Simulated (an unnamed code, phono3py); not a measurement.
# LiH (Fm-3m): lattice thermal conductivity, part 2 of 5

Aim: the lattice thermal conductivity of LiH against temperature, and which phonons carry it.

What experiment has found for this phase:
- thermal conductivity 15 W/m/K near room temperature (given in “Combining the AFLOW GIBBS and Elastic Libraries to efficiently and robustly screen thermo-mechanical properties of solids”, 2017, arXiv:1611.05714)
- thermal conductivity 15 W/m/K near room temperature (given in “Predicting the lattice thermal conductivity of solids by solving the Boltzmann transport equation: AFLOW - AAPL an automated, accurate and efficient framework”, 2017, arXiv:1611.05481)

unnamed code; DFT LDA, scalar-relativistic, plane waves, PAW.

So far. Step 2 (Probe on a coarse mesh): The start is under -4.1 GPa at this level and looks like an insulator or semiconductor on this mesh. The relaxed cell has a = 3.911 Å (conventional setting).

The database entry behind the starting cell differs from later determinations by our own check (the deuteride, about 0.2 % short), so it need not match the best structure at ambient conditions.

**5. Tight relaxation**

The relaxation is repeated with tighter thresholds on force and stress, since phonons are sensitive to what is left; a change of mesh or smearing in the input moves the cell too.

input.yaml

```yaml
crystal:
  lattice:
    - [0.0, 1.9552886814, 1.9552886814]
    - [1.9552886814, 0.0, 1.9552886814]
    - [1.9552886814, 1.9552886814, 0.0]
  atoms:
    - { symbol: Li, position: [0.0, 0.0, 0.0] }
    - { symbol: H, position: [0.5, 0.5, 0.5] }
kpoints:
  mp_grid: { grid: [12, 12, 12] }
hamiltonian:
  xc: lda
scf:
  occupations: { method: fixed }
output:
  forces: true
  stress: true
  eigenvalues: true
relax:
  adjacent_minimum: "off"
  f_tol: 0.001
  max_steps: 60
  cell: { stress_tol: 0.01 }
```

On the command line:

```
dft run input.yaml --threads 8 --pin off --max-ram 16384MiB --backend cpu --events-out ev --progress --plain --runs-dir out
```

Numbers of over 12 decimals in the logs are rounded to 6 here.

The log of the run:

```text
[...]
Crystal: 2 atoms, lattice volume = 14.951 Å³
Basis set: ecut = 420 eV, 283 PW (Γ)
Bands: 6, of which v1, the nominal top of the filled ones, is band 2 counted from 1 (1 counted from 0)
Symmetry: 48 space group operations
[...]
k-points: 72 of 1728
[...]
0.000000       0.000000      -0.000643
  P = ⅓ Tr σ = -0.0006 GPa (-0.006 kbar)
--- Band table (eV; the first three rows and the last of 72) ---
[...]
--- Relaxed structure (3 steps of the walk, 3 accepted, 1 SCFs on fresh bases) ---
[...]
cell:  # Å, volume = 14.9318 Å³
    - [0, 1.954464, 1.954464]
    - [1.954464, 0, 1.954464]
    - [1.954464, 1.954464, 0]
  atoms:
    - { symbol: Li, position: [0, 0, 0] }
    - { symbol: H, position: [0.5, 0.5, 0.5] }
[key lines of the parts left out:]
SCF converged after 4 iterations
Free energy (F): -218.214487 eV
Fermi energy:    1.142785 eV
```

Run time: 0.7 s. Hardware: 8 threads of Arm Neoverse V1, shared host; peak memory 0.27 GiB; 3.1 s of CPU time.

Little changed from the start: no atom moved by 0.005 Å and no cell edge by 0.1 %.

Numbers from this step:

```yaml
pressure: -6.43e-4 GPa
gap_on_the_k_mesh: 2.540 eV
volume_per_atom: 7.466 Å³
```

The residual pressure is -6.4e-4 GPa, small enough for phonons.

**6. Anharmonic force constants and conductivity, k-mesh 9×9×9, third order supercell 3×3×3**

The supercell must be wider than twice the pair cutoff, and the number of displaced cells grows with the pairs inside it, which is where the cost lies.

input.yaml

```yaml
crystal:
  lattice:
    - [0.0, 1.954463756, 1.954463756]
    - [1.954463756, 0.0, 1.954463756]
    - [1.954463756, 1.954463756, 0.0]
  atoms:
    - { symbol: Li, position: [0.0, 0.0, 0.0] }
    - { symbol: H, position: [0.5, 0.5, 0.5] }
kpoints:
  mp_grid: { grid: [9, 9, 9] }
hamiltonian:
  xc: lda
scf:
  occupations: { method: fixed }
output:
  eigenvalues: true
phonons:
  method: fd
  dielectric: true
  supercell: [3, 3, 3]
  temperatures: { t_max: 1000, t_step: 50 }
  qpath:
    path:
      - [[0.0, 0.0, 0.0], [0.5, 0.0, 0.5], [0.625, 0.25, 0.625]]
      - [[0.375, 0.375, 0.75], [0.0, 0.0, 0.0], [0.5, 0.5, 0.5], [0.5, 0.25, 0.75], [0.5, 0.0, 0.5]]
    npoints: 10
  third_order: { supercell: [3, 3, 3], pair_cutoff: 2.914 }
  lattice_thermal_conductivity:
    qmesh: [17, 17, 17]
    temperatures: [100.0, 150.0, 200.0, 300.0, 400.0, 500.0]
    isotope_mass_variance:
      - { species: H, variance: 0.0001146 }
      - { species: Li, variance: 0.001459 }
```

The log of the run:

```text
Warning: phonons.dielectric: true without phonons.rigid_motions: the static dielectric tensor ε⁰ will be withheld (ε∞, Z* and the rows of modes are given); for a crystal or a slab, whose only rigid motions are the translations, set phonons.rigid_motions: translations
[...]
Crystal: 54 atoms, lattice volume = 403.159 Å³
Basis set: ecut = 420 eV, 7799 PW (Γ)
Bands: 108, of which v1, the nominal top of the filled ones, is band 54 counted from 1 (53 counted from 0)
Symmetry: 1296 space group operations
k-points: 4 of 27
[...]
SCF iter   1: F=—  HF=-5891.789109 eV  |F-HF|=—  |Δ(HF+E_count)|=         —  Δρ=1.04e-8  dr2=1.66e-13  ethr=1.00e-12  ⟨swp⟩=3.0  Hψ=954  notcnv=0
[...]
SCF iter   2: F=-5891.789109 eV  HF=-5891.789109 eV  |F-HF|=1.82e-12  |Δ(HF+E_count)|=  9.09e-13  Δρ=5.44e-9  dr2=4.52e-14  ethr=1.00e-12  ⟨swp⟩=1.0  Hψ=448  notcnv=0
SCF 1 converged in 2 iterations: F = -5891.789109 eV  dr2 = 4.52e-14
[...]
Crystal: 2 atoms, lattice volume = 14.932 Å³
Basis set: ecut = 420 eV, 283 PW (Γ), exchange–correlation on 40×40×40 points (8 copies of the dense FFT grid, shifted against one another)
Bands: 6, of which v1, the nominal top of the filled ones, is band 2 counted from 1 (1 counted from 0)
Symmetry: 48 space group operations
k-points: 75 of 729 (irreducible under 8 space group operations, time reversal used)
[...]
SCF iter   3: F=-218.214411 eV  HF=-218.214411 eV  |F-HF|=1.14e-13  |Δ(HF+E_count)|=  8.53e-14  Δρ=2.48e-8  dr2=7.58e-14  ethr=1.00e-12  ⟨swp⟩=1.0  Hψ=1125  notcnv=0
SCF 2 converged in 3 iterations: F = -218.214411 eV  dr2 = 7.58e-14
[...]
NSCF: frozen V_eff on 5 k-points
DFPT response loops at Γ: preconditioner auto → none (the input reference at scf.mixing.eps_inf says where Resta's filter doesn't serve); β = 0.50; Broyden in place of MSR1
── the response to a field inside a basis, on 14×14×14 k-points: an SCF that follows is theirs, and a resumed run solves both again ──
Bands: 3, of which v1, the nominal top of the filled ones, is band 2 counted from 1 (1 counted from 0)
k-points: 280 of 2744 (irreducible under 12 space group operations)
[...]
Eigensolver: Dense (280 Hₖ)
SCF iter   1: F=—  HF=-218.215027 eV  |F-HF|=—  |Δ(HF+E_count)|=         —  Δρ=3.07e-4  dr2=1.69e-6  ethr=1.00e-1
[...]
SCF iter   3: F=-218.215029 eV  HF=-218.215029 eV  |F-HF|=4.58e-11  |Δ(HF+E_count)|=   6.13e-7  Δρ=1.42e-6  dr2=4.90e-11  ethr=1.07e-8
SCF 1 converged in 3 iterations: F = -218.215029 eV  dr2 = 4.90e-11
[...]
Symmetry: 8 space group operations
k-points: 6 of 27 (time reversal used)
[...]
SCF iter   5: F=-5891.789098 eV  HF=-5891.789098 eV  |F-HF|=0.00e0  |Δ(HF+E_count)|=  3.64e-12  Δρ=1.95e-8  dr2=1.81e-12  ethr=1.00e-12  ⟨swp⟩=4.0  Hψ=1629  notcnv=0
SCF 2 converged in 5 iterations: F = -5891.789098 eV  dr2 = 1.81e-12
[...]
SCF iter   5: F=-5891.789100 eV  HF=-5891.789100 eV  |F-HF|=9.09e-13  |Δ(HF+E_count)|=  1.91e-11  Δρ=3.15e-8  dr2=2.55e-12  ethr=1.00e-12  ⟨swp⟩=4.0  Hψ=1642  notcnv=0
SCF 3 converged in 5 iterations: F = -5891.789100 eV  dr2 = 2.55e-12
[...]
SCF iter   3: F=-5891.789109 eV  HF=-5891.789109 eV  |F-HF|=0.00e0  |Δ(HF+E_count)|=  2.73e-12  Δρ=8.82e-9  dr2=1.86e-13  ethr=1.00e-12  ⟨swp⟩=1.0  Hψ=794  notcnv=0
SCF 4 converged in 3 iterations: F = -5891.789109 eV  dr2 = 1.86e-13
[...]
SCF iter   5: F=-5891.787476 eV  HF=-5891.787476 eV  |F-HF|=1.07e-10  |Δ(HF+E_count)|=   1.03e-9  Δρ=2.51e-7  dr2=3.21e-10  ethr=1.00e-12  ⟨swp⟩=4.2  Hψ=1411  notcnv=0
SCF 5 converged in 5 iterations: F = -5891.787476 eV  dr2 = 3.21e-10
[...]
SCF iter   6: F=-5891.782556 eV  HF=-5891.782556 eV  |F-HF|=8.19e-12  |Δ(HF+E_count)|=  7.46e-11  Δρ=8.50e-8  dr2=2.97e-11  ethr=1.00e-12  ⟨swp⟩=3.7  Hψ=1347  notcnv=0
SCF 6 converged in 6 iterations: F = -5891.782556 eV  dr2 = 2.97e-11
Symmetry: 4 space group operations
k-points: 8 of 27 (time reversal used)
[...]
SCF 7 converged in 5 iterations: F = -5891.785845 eV  dr2 = 6.83e-10
Symmetry: 2 space group operations
k-points: 10 of 27 (time reversal used)
[...]
SCF 8 converged in 5 iterations: F = -5891.786038 eV  dr2 = 5.20e-10
k-points: 10 of 27
[...]
SCF 9 converged in 5 iterations: F = -5891.785638 eV  dr2 = 7.04e-10
Symmetry: 1 space group operations
k-points: 14 of 27 (time reversal used)
[...]
SCF 10 converged in 5 iterations: F = -5891.786141 eV  dr2 = 5.64e-10
[...]
SCF 11 converged in 5 iterations: F = -5891.785544 eV  dr2 = 7.12e-10
[...]
SCF 12 converged in 5 iterations: F = -5891.786038 eV  dr2 = 5.18e-10
[...]
SCF 13 converged in 5 iterations: F = -5891.785659 eV  dr2 = 8.23e-10
[...]
SCF 14 converged in 5 iterations: F = -5891.786136 eV  dr2 = 5.69e-10
[...]
SCF 15 converged in 5 iterations: F = -5891.785557 eV  dr2 = 7.50e-10
[...]
SCF 16 converged in 6 iterations: F = -5891.786398 eV  dr2 = 2.77e-11
[...]
SCF 17 converged in 5 iterations: F = -5891.785798 eV  dr2 = 5.86e-10
[...]
SCF 18 converged in 5 iterations: F = -5891.786094 eV  dr2 = 9.13e-10
[...]
SCF 19 converged in 5 iterations: F = -5891.786104 eV  dr2 = 9.18e-10
[...]
SCF 20 converged in 5 iterations: F = -5891.785782 eV  dr2 = 9.18e-10
[...]
SCF 21 converged in 5 iterations: F = -5891.785846 eV  dr2 = 6.76e-10
[...]
SCF 22 converged in 5 iterations: F = -5891.785841 eV  dr2 = 7.25e-10
[...]
SCF 23 converged in 5 iterations: F = -5891.785904 eV  dr2 = 5.22e-10
[...]
SCF 24 converged in 5 iterations: F = -5891.786414 eV  dr2 = 5.94e-10
[...]
SCF 25 converged in 5 iterations: F = -5891.786094 eV  dr2 = 8.73e-10
[...]
SCF 44 converged in 5 iterations: F = -5891.786233 eV  dr2 = 9.52e-10
[...]
SCF iter   5: F=-5891.786414 eV  HF=-5891.786414 eV  |F-HF|=4.37e-11  |Δ(HF+E_count)|=   1.62e-9  Δρ=4.06e-7  dr2=6.15e-10  ethr=1.00e-12  ⟨swp⟩=4.7  Hψ=1467  notcnv=0
SCF 45 converged in 5 iterations: F = -5891.786414 eV  dr2 = 6.15e-10
[...]
SCF iter   6: F=-5891.786105 eV  HF=-5891.786105 eV  |F-HF|=8.19e-12  |Δ(HF+E_count)|=  5.37e-11  Δρ=6.72e-8  dr2=2.31e-11  ethr=1.00e-12  ⟨swp⟩=3.6  Hψ=2278  notcnv=0
SCF 46 converged in 6 iterations: F = -5891.786105 eV  dr2 = 2.31e-11
[...]
SCF iter   6: F=-5891.785635 eV  HF=-5891.785635 eV  |F-HF|=1.18e-11  |Δ(HF+E_count)|=  6.82e-11  Δρ=8.15e-8  dr2=3.17e-11  ethr=1.00e-12  ⟨swp⟩=3.7  Hψ=1383  notcnv=0
SCF 47 converged in 6 iterations: F = -5891.785635 eV  dr2 = 3.17e-11
[...]
SCF iter   6: F=-5891.786304 eV  HF=-5891.786304 eV  |F-HF|=3.64e-12  |Δ(HF+E_count)|=  2.37e-10  Δρ=7.12e-8  dr2=2.00e-11  ethr=1.00e-12  ⟨swp⟩=3.6  Hψ=1831  notcnv=0
SCF 48 converged in 6 iterations: F = -5891.786304 eV  dr2 = 2.00e-11
[...]
SCF iter   5: F=-5891.786353 eV  HF=-5891.786353 eV  |F-HF|=9.28e-11  |Δ(HF+E_count)|=   6.26e-9  Δρ=5.58e-7  dr2=9.23e-10  ethr=1.00e-12  ⟨swp⟩=3.3  Hψ=3834  notcnv=0
SCF 49 converged in 5 iterations: F = -5891.786353 eV  dr2 = 9.23e-10
[...]
SCF iter   5: F=-5891.786352 eV  HF=-5891.786352 eV  |F-HF|=1.47e-10  |Δ(HF+E_count)|=   5.94e-9  Δρ=5.72e-7  dr2=9.24e-10  ethr=1.00e-12  ⟨swp⟩=2.9  Hψ=3739  notcnv=0
SCF 50 converged in 5 iterations: F = -5891.786352 eV  dr2 = 9.24e-10
[...]
SCF iter   5: F=-5891.786401 eV  HF=-5891.786401 eV  |F-HF|=1.91e-10  |Δ(HF+E_count)|=   4.65e-9  Δρ=5.31e-7  dr2=7.41e-10  ethr=1.00e-12  ⟨swp⟩=3.4  Hψ=2864  notcnv=0
SCF 51 converged in 5 iterations: F = -5891.786401 eV  dr2 = 7.41e-10
[...]
SCF iter   5: F=-5891.786421 eV  HF=-5891.786421 eV  |F-HF|=1.46e-11  |Δ(HF+E_count)|=   1.65e-9  Δρ=4.24e-7  dr2=6.28e-10  ethr=1.00e-12  ⟨swp⟩=4.7  Hψ=1441  notcnv=0
SCF 52 converged in 5 iterations: F = -5891.786421 eV  dr2 = 6.28e-10
[...]
SCF iter   5: F=-5891.786092 eV  HF=-5891.786092 eV  |F-HF|=8.91e-11  |Δ(HF+E_count)|=   1.24e-9  Δρ=5.03e-7  dr2=9.36e-10  ethr=1.00e-12  ⟨swp⟩=3.3  Hψ=2822  notcnv=0
SCF 53 converged in 5 iterations: F = -5891.786092 eV  dr2 = 9.36e-10
[...]
SCF iter   6: F=-5891.785906 eV  HF=-5891.785906 eV  |F-HF|=1.27e-11  |Δ(HF+E_count)|=  5.28e-11  Δρ=8.20e-8  dr2=3.32e-11  ethr=1.00e-12  ⟨swp⟩=3.7  Hψ=1377  notcnv=0
SCF 54 converged in 6 iterations: F = -5891.785906 eV  dr2 = 3.32e-11
SCF converged after 2 iterations
Free energy (F): -5891.789109 eV
[...]
Internal energy: -5891.789109 eV  (E = F + TS)
E sigma→0 (E₀):  -5891.789109 eV
Fermi energy:    1.054103 eV
[...]
--- Band table (eV) ---
  k-point 0: bands = [... 50 lower, -0.1506, -0.1506, -0.1506, -0.1506, 5.8244, 5.8244, 5.8244, 5.8244, ... 50 higher]
  k-point 1: bands = [... 50 lower, -0.1594, 0.2405, 0.2405, 0.2405, 5.1669, 5.1669, 5.1669, 5.9958, ... 50 higher]
  k-point 2: bands = [... 50 lower, 0.7549, 0.7549, 0.7549, 0.7549, 4.6391, 4.8732, 4.8732, 4.8732, ... 50 higher]
  k-point 3: bands = [... 50 lower, 0.4154, 0.5009, 0.5009, 1.0541, 3.9212, 4.9489, 4.9489, 6.0183, ... 50 higher]
--- Phonons: 2 displaced members + reference (amplitude 0.0025 Å, Σ member SCF iterations 10) ---
  symmetry images taken by strict's conditions (phonons.symmetry_images: auto; settled by no image being taken that strict refuses)
  ASR residual: 3.374e-5 → 0.000e0 eV/Å²; symmetrization residual: 3.154e-5 eV/Å²
  largest component of a force at the reference: 3.0e-29 eV/Å
  ASR residual per site (eV/Å²): 3.37e-5 6.18e-7
  Γ frequencies (cm⁻¹): 0.00 0.00 0.00 647.85 647.85 647.85
  Unit cell's response to a homogeneous field: 3 representative field directions (Σ response iterations 9)
  ε∞ (high-frequency dielectric tensor):
        4.980789    -0.000000     0.000000
       -0.000000     4.980789     0.000000
        0.000000     0.000000     4.980789
  ε⁰ (static dielectric tensor): not given — the deck does not say what the cell's rigid motions are, and on a molecule in a box or a wire the rigid rotations would enter the sum over the modes at Γ. For a crystal or a slab, whose only rigid motions are the translations, set phonons.rigid_motions: translations.
  Born effective charges Z* (e; rows j = field, columns β = displacement):
    site 0:
         1.02452    0.00000   -0.00000
        -0.00000    1.02452    0.00000
         0.00000    0.00000    1.02452
    site 1:
        -1.02452   -0.00000    0.00000
         0.00000   -1.02452   -0.00000
        -0.00000   -0.00000   -1.02452
  Z* charge neutrality: 1.356e-4 e pre-enforcement
  solved inside a basis spanned on the 9×9×9 k-mesh, on 14×14×14 k-points, its susceptibility summed on 16×16×16: ε∞ is read to err by 2.0e-2, Z* by 7.1e-3 e; Z* is corrected for what the basis lacks
  optical modes at Γ without the LO–TO term, one row a degenerate level:
      ω (cm⁻¹)  modes    IR ((D/Å)²/amu)
        647.85      3            82.5393
  optical modes at Γ + LO–TO along q̂ = [1.0000, 0.0000, 0.0000]:
      ω (cm⁻¹)  modes    IR ((D/Å)²/amu)
        647.85      2            55.0262
       1099.42      1            27.5131
  optical modes at Γ + LO–TO along q̂ = [0.0000, 1.0000, 0.0000]:
      ω (cm⁻¹)  modes    IR ((D/Å)²/amu)
        647.85      2            55.0262
       1099.42      1            27.5131
  optical modes at Γ + LO–TO along q̂ = [0.0000, 0.0000, 1.0000]:
      ω (cm⁻¹)  modes    IR ((D/Å)²/amu)
        647.85      2            55.0262
       1099.42      1            27.5131
  density of states and harmonic sums: on the 27×27×27 q-mesh, interpolated from the force constants of a 3×3×3 supercell (with the dipole–dipole term)
  largest difference from the sums on the solved wave vectors: F 1.47e-2 eV, S 2.46e-5 and C_V 9.19e-6 eV/K
  zero-point energy: 0.235157 eV/cell   skipped modes (ω ≤ 0): 3   left out of the sums: 2.54e-5 of the cell's modes: C_V's classical limit lies that fraction below 3 k_B per atom; for a crystal, a wire or a layer, F and S can be off by more, and a phonons.interpolated_qmesh denser along its periods is the remedy for the sampling
--- Third-order force constants: 50 member SCFs in a 3×3×3 supercell (pair cutoff 2.914 Å, amplitude 0.03 Å, SCF threshold 1.00e-9 eV, Σ member SCF iterations 262) ---
[...]
sum-rule residual: 1.496e-1 → 2.430e-15 eV/Å³; symmetrization residual: 3.698e-3 eV/Å³; largest sum-rule correction relative to its orbit: 3.412e-1, on the orbit of the block of home site 1 with site 1 of cell (-1, 0, 0) and site 1 of cell (-1, 0, 0), whose norm before the correction was 3.878e-1 eV/Å³
--- Lattice thermal conductivity: 17×17×17 mesh (165 irreducible points), tetrahedron method ---
  three-phonon and isotope scattering only; four-phonon, boundary and, in a metal, phonon-electron scattering are left out
  each conductivity is what the modes' populations carry and what the coherences between them add
  conductivity (a third of the tensor's trace), W/(m K), in the relaxation-time approximation and from the full solution:
       T (K)   relaxation time   full solution  iterations             ending  least Ritz value
      100.00          103.9279        113.6496           7          converged          6.279e-1
      150.00           56.5316         63.1216           7          converged          6.006e-1
      200.00           41.6910         46.7131           8          converged          6.019e-1
      300.00           27.4663         30.5559           8          converged          5.793e-1
      400.00           20.5030         22.6410           9          converged          5.473e-1
      500.00           16.5035         18.1278           9          converged          5.271e-1
```

The job ended after 2.7 min (8 threads; peak memory 2.5 GiB).

Numbers from this step:

```yaml
gamma_frequencies: 0, 0, 0, 647.9, 647.9, 647.9 cm⁻¹ (negative: imaginary)
lowest_frequency_on_the_path: 0 cm⁻¹
zero_point_energy: 0.2352 eV/cell
point_group: m-3m
highest_frequency: 1100 cm⁻¹
debye_temperature_from_the_second_moment: 1298 K
kappa_at_300_k_relaxation_time: 27.47 W/m/K
kappa_at_300_k_full_solution: 30.56 W/m/K
dipole_term: run
mean_free_path_at_half_of_kappa: 21.8 nm
share_of_kappa_above_the_three_lowest_branches: 0.033
third_order_blocks: 350
periodic_aliases_dropped: 24
largest_relative_sum_rule_correction: 0.3412
displaced_cells_third_order: 50
```

LO-TO term included. Phonon branches along the path, in cm⁻¹:

| point | branch 1 | branch 2 | branch 3 | branch 4 | branch 5 | branch 6 |
| --- | --- | --- | --- | --- | --- | --- |
| Γ | 0 | 0 | 0 | 648 | 648 | 1099 |
| halfway | 256 | 256 | 371 | 773 | 773 | 1083 |
| X | 334 | 334 | 434 | 857 | 857 | 1040 |
| halfway | 333 | 357 | 430 | 857 | 886 | 1028 |
| U | 330 | 408 | 418 | 856 | 952 | 993 |
| jump to K | 330 | 408 | 418 | 856 | 952 | 993 |
| halfway | 241 | 285 | 406 | 793 | 804 | 1082 |
| Γ | 0 | 0 | 0 | 648 | 648 | 1099 |
| halfway | 215 | 215 | 367 | 763 | 763 | 1094 |
| L | 304 | 304 | 541 | 857 | 857 | 1088 |
| halfway | 322 | 356 | 487 | 858 | 910 | 1039 |
| W | 372 | 399 | 399 | 901 | 956 | 956 |
| halfway | 353 | 356 | 426 | 880 | 888 | 1016 |
| X | 334 | 334 | 434 | 857 | 857 | 1040 |

The phonon branches as a text plot (rows in cm⁻¹):

```
   1077 |*********             ***********************
   1031 |         *******   ***                       **      ***
    985 |                ***                            ** ***
    939 |                ** *                          *****
    893 |              **    **                     *** *******
    848 |        ***************               *********       **
    802 |       *              **            **
    756 |    ***                 *          *
    710 |   *                     **      **
    664 |***                        ******
    618 |
    573 |
    527 |                                      *******
    481 |                   ***               *       **
    435 |        ***********   *             *          *   *****
    389 |      **       *****   *           *          ******
    344 |         ********** *** *                  ******  *****
    298 |    ** **          *** *          *   *******
    252 |   *  *               *****      *  **
    206 |    **                  *  *       *
    160 |  **                     **     ***
    115 |  *                        **   *
     69 | *                          *  *
     23 |*                            **
         Γ           X  U|K            Γ         L        W     X
```

W/m/K. Kappa, by row:

| T (K) | RTA xx | RTA yy | RTA zz | full xx | full yy | full zz | coherence part xx | coherence part yy | coherence part zz | ending | iterations | least Ritz value |
| --- | --- | --- | --- | --- | --- | --- | --- | --- | --- | --- | --- | --- |
| 100 | 103.9 | 103.9 | 103.9 | 113.6 | 113.6 | 113.6 | 0.03964 | 0.03964 | 0.03964 | converged | 7 | 0.628 |
| 150 | 56.53 | 56.53 | 56.53 | 63.12 | 63.12 | 63.12 | 0.07128 | 0.07128 | 0.07128 | converged | 7 | 0.601 |
| 200 | 41.69 | 41.69 | 41.69 | 46.71 | 46.71 | 46.71 | 0.1026 | 0.1026 | 0.1026 | converged | 8 | 0.602 |
| 300 | 27.47 | 27.47 | 27.47 | 30.56 | 30.56 | 30.56 | 0.1808 | 0.1808 | 0.1808 | converged | 8 | 0.579 |
| 400 | 20.5 | 20.5 | 20.5 | 22.64 | 22.64 | 22.64 | 0.2615 | 0.2615 | 0.2615 | converged | 9 | 0.547 |
| 500 | 16.5 | 16.5 | 16.5 | 18.13 | 18.13 | 18.13 | 0.3337 | 0.3337 | 0.3337 | converged | 9 | 0.527 |

Lattice thermal conductivity against temperature:

| temperature (K) | RTA xx (W/m/K) | full xx (W/m/K) |
| --- | --- | --- |
| 100 | 104 | 114 |
| 150 | 56.5 | 63.1 |
| 200 | 41.7 | 46.7 |
| 300 | 27.5 | 30.6 |
| 400 | 20.5 | 22.6 |
| 500 | 16.5 | 18.1 |

[end of part 2 of 5]

[Logs are printed without paths, hosts, clocks, repeated set-up lines and the standing remarks that a program may print on its own settings, such as how far it seeks lower states.]

[Hosts, paths, dates, database ids (printed as entryN), source tags and the programs' standing remarks are cut or masked in the printed files.]

[A step with changed settings may run another functional than the one named; its input shows which.]
